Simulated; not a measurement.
All by the program, PBE, independent particles, without spin-orbit coupling, without spin polarisation; meshes and broadenings differ.

Q: Order these by electronic dielectric constant ε∞ (mean of the axes), highest first.
A. BaZrO3 (Pm-3m), 14.7 Å³ an atom
B. HfSiO4 (I4_1/amd), 10.7 Å³ an atom
C. BaTiO3 (P4/mmm), 12.9 Å³ an atom
D. SiO2 (P4_12_12), 14.4 Å³ an atom

A: C (6.83), A (4.99), B (4.06), D (2.36).

For reference: BaZrO3, least direct gap 3.43 eV, ε∞ = 4.99 along the first axis, strongest peak along the first axis at 6.29 eV; BaTiO3, least direct gap 1.91 eV, ε∞ = 6.84 along the first axis, strongest peak along the first axis at 4.06 eV; HfSiO4, least direct gap 5.83 eV, ε∞ = 3.98 along the first axis, strongest peak along the first axis at 8.42 eV; SiO2, least direct gap 5.76 eV, ε∞ = 2.35 along the first axis, strongest peak along the first axis at 10.40 eV.

Measured cost of this study's runs, whether or not they are used above (PBE, cutoff 420 eV), on shared hosts:

| run | formula | atoms | k-mesh | dense mesh | hardware | wall time |
| --- | --- | --- | --- | --- | --- | --- |
| SCF and bands | BaZrO3 | 5 | 5×5×5 | – | 2 threads of Arm Neoverse V1 | 2.9 s |
| SCF and optical response | BaZrO3 | 5 | 5×5×5 | 6×6×6 | 2 threads of Arm Neoverse V1 | 49 s |
| SCF and bands | BaTiO3 | 5 | 6×6×6 | – | 4 threads of Intel Xeon at 2.50GHz (Skylake/Cascade Lake) | 5.1 s |
| SCF and optical response | BaTiO3 | 5 | 6×6×6 | 6×6×6 | 4 threads of Intel Xeon at 2.50GHz (Skylake/Cascade Lake) | 57 s |
| SCF and bands | HfSiO4 | 12 | 5×5×5 | – | 4 threads of Arm Neoverse V2 | 6.9 s |
| SCF and optical response | HfSiO4 | 12 | 5×5×5 | 5×5×5 | 4 threads of Arm Neoverse V2 | 73 s |
| SCF and bands | SiO2 | 12 | 5×5×4 | – | 4 threads of AMD EPYC 9R14 (Zen 4) | 6.3 s |
| SCF and optical response | SiO2 | 12 | 5×5×4 | 4×4×4 | 4 threads of AMD EPYC 9R14 (Zen 4) | 33 s |
